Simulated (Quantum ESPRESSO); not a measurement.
# Angle-resolved view of the (100) face of fcc Al (10-atom slab), part 4 of 6

Aim: the bands that angle-resolved photoemission would see on the (100) face of fcc Al (10-atom slab), and the vacuum level.

From the literature, measured:
- Work function, clean Al(100): 4.41 eV (quoted literature experimental value). Quoted in “Microstructure, Corrosion and Mechanical Properties of TiC Particles/Al-5Mg Composite Fillers for Tungsten Arc Welding of 5083 Aluminum Alloy”, 2019, pmc:6766326.
- Band energy, surface-state band bottom at Gamma-bar, energy below Fermi level: 2.76 eV (angle-resolved UPS (He I); sputtered and annealed clean single-crystal surface; Band bottom from a parabolic fit to the photoemission dispersion; Table II credits the experimental values to ref. 10). Quoted in “Theoretical analysis of the electronic structure of the stable and metastable c(2x2) phases of Na on Al(001): Comparison with angle-resolved ultra-violet photoemission spectra”, 1998, arxiv:cond-mat/9808012.

Quantum ESPRESSO 7.5; DFT, PBEsol, plane waves, ultrasoft GBRV pseudopotentials, scalar-relativistic.

So far, work function, upper face (eV): step 4 (planar potential and vacuum level) 4.36.

### 5. Projected DOS and spectra (continued)

Maxima picked by a test of local sharpness, so broad peaks and shoulders can be missing; peaks within 0.45 eV of a curve's cut are left out. Valence peaks, by row, the first 40 of 70 rows:

```
photon energy (eV)  binding energy (eV)  height (% of the maximum within 13 eV)  main shell  its share (%)
              21.2                8.673                                   45.82       Al 3s          84.87
              21.2                8.023                                    51.5       Al 3s          83.63
              21.2                7.323                                   58.09       Al 3s          82.57
              21.2                6.623                                   62.34       Al 3s          82.33
              21.2                6.273                                   59.08       Al 3s          81.79
              21.2                5.723                                   67.43       Al 3s          82.46
              21.2                4.923                                   70.78       Al 3s          81.17
              21.2                4.473                                   82.97       Al 3s          81.63
              21.2                3.673                                   84.45       Al 3s          81.84
              21.2                3.123                                   83.65       Al 3s          80.69
              21.2                2.423                                     100       Al 3s          80.36
              21.2                1.623                                   90.85       Al 3s          78.25
              21.2               0.7227                                   76.68       Al 3s          77.48
              21.2               0.1727                                   91.91       Al 3s          78.33
              40.8                8.023                                   45.45       Al 3s          58.33
              40.8                7.323                                   51.65       Al 3s          56.28
              40.8                6.623                                    57.4       Al 3s          56.17
              40.8                6.273                                   52.98       Al 3s          55.19
              40.8                5.673                                   62.51       Al 3s          56.77
              40.8                4.873                                   66.39       Al 3s          55.16
              40.8                4.473                                   77.79       Al 3s          55.18
              40.8                3.673                                   79.09       Al 3s          55.65
              40.8                3.123                                   80.64       Al 3s          52.94
              40.8                2.423                                     100       Al 3s           52.2
              40.8                1.623                                   94.18       Al 3p          51.93
              40.8                1.073                                   80.88       Al 3p          53.56
              40.8               0.7227                                   79.56       Al 3p          54.62
              40.8               0.1727                                   92.41       Al 3p          53.27
               150                8.023                                   46.55       Al 3s          51.29
               150                7.323                                   53.55       Al 3p          50.68
               150                6.623                                   58.49       Al 3p          50.98
               150                6.273                                    55.3       Al 3p          51.94
               150                5.673                                   63.28       Al 3p          50.66
               150                4.923                                   68.05       Al 3p          52.64
               150                4.473                                   79.23       Al 3p          52.05
               150                3.673                                   80.32       Al 3p          51.65
               150                3.123                                   82.02       Al 3p          53.87
               150                2.423                                     100       Al 3p          54.48
               150                1.623                                   95.14       Al 3p          58.02
               150                1.073                                   81.84       Al 3p          59.29
```

Shapes are the site's partial DOS without matrix elements, which overweights lines from ligand s bands. Table of intensity by emission energy less the core level's binding energy, zero at the Fermi level; read off at these points; values in % of the unpolarised maximum:

```
emission energy less the core level's binding energy (eV)  Al K-beta  Al K-beta, E along x  Al K-beta, E along y  Al K-beta, E along z  Al L2,3
                                                    -11.0       5.24                  5.24                  5.24                  5.24     14.9
                                                    -10.0       19.4                  19.6                  19.6                  19.1     46.4
                                                     -9.0       34.4                  34.9                  34.9                  33.6     54.5
                                                     -8.0       46.7                  47.3                  47.3                  45.6     61.1
                                                     -7.0       56.7                  57.4                  57.4                  55.2     68.4
                                                     -6.0       65.7                  67.1                  67.1                  63.1     77.2
                                                     -5.0       74.1                  76.3                  76.3                  69.8     83.3
                                                     -4.0       80.6                  83.1                  83.1                  75.6     88.0
                                                     -3.0       90.7                  95.0                  95.0                  82.2     98.5
                                                     -2.0       99.2                  98.5                  98.5                   101     89.7
                                                     -1.7      100.0                  98.4                  98.4                   103     94.0
                                                     -1.5       99.6                  97.3                  97.3                   104     97.4
                                                     -1.0       94.1                  90.7                  90.7                   101     93.1
                                                      0.0       54.9                  51.4                  51.4                  61.3     57.0
                                                      1.0       7.48                  7.15                  7.15                  8.05    0.295
```

The spectra weight each projected shell by its atomic cross section (Dirac–Hartree–Slater) and angular factor, for linear light with the analyser at 0° from the polarisation. Broadening, on top of any smearing of the DOS itself: a Gaussian of 0.1 eV and a Lorentzian of 0.1 eV plus 0 times the binding energy (full widths), Fermi edge at 77 K. Each atom is damped by exp[−depth/(λ cos θ)], θ = 0° from the normal, λ from the universal curve. Curves are cut 10 eV under the photon energy, above any shell that the free atom's threshold puts out of reach, or at the lower edge of the window: 11.2 eV at 21.2 eV, 11.4 eV at 40.8 eV, 11.4 eV at 150 eV, 11.4 eV at 1486.7 eV and 11.4 eV at 9251.7 eV. Dipole terms alone, which is rough above 3 keV; no background, satellites or final-state effects.

How the area divides among the shells (%):

```
shell  21.2 eV  40.8 eV  150 eV  1486.7 eV  9251.7 eV
Al 3s     81.4     53.7    47.1       87.0       98.3
Al 3p     18.6     46.3    52.9       13.0        1.7
```

At the Fermi level the DOS is 5.08 states/eV a cell, and on the broadened curves Al 3p holds 65 % of the total there.

Measured cost of this study's runs, whether or not they are used above (PBEsol, Al, 10 atoms, k-mesh 14×14×1, cutoff 544.2 eV), all on 4 MPI ranks of Arm Neoverse V1, shared host:

| program | run | wall time |
| --- | --- | --- |
| Quantum ESPRESSO's pw.x | SCF | 54 s |
| Quantum ESPRESSO's projwfc.x | projections | 1.5 s |

Each time is that of one step. Some steps read the files of earlier runs, which need not all be listed here.

(Continued in part 5 of 6.)

[Logs are printed without paths, hosts, clocks, repeated set-up lines and the standing remarks that a program may print on its own settings, such as how far it seeks lower states.]

[Hosts, paths, dates, database ids (printed as entryN), source tags and the programs' standing remarks are cut or masked in the printed files.]

[Maps of the electrostatic potential energy from the unnamed code leave out the sawtooth potential of an applied field or a dipole correction, so their vacuum need not be flat; work functions include it.]
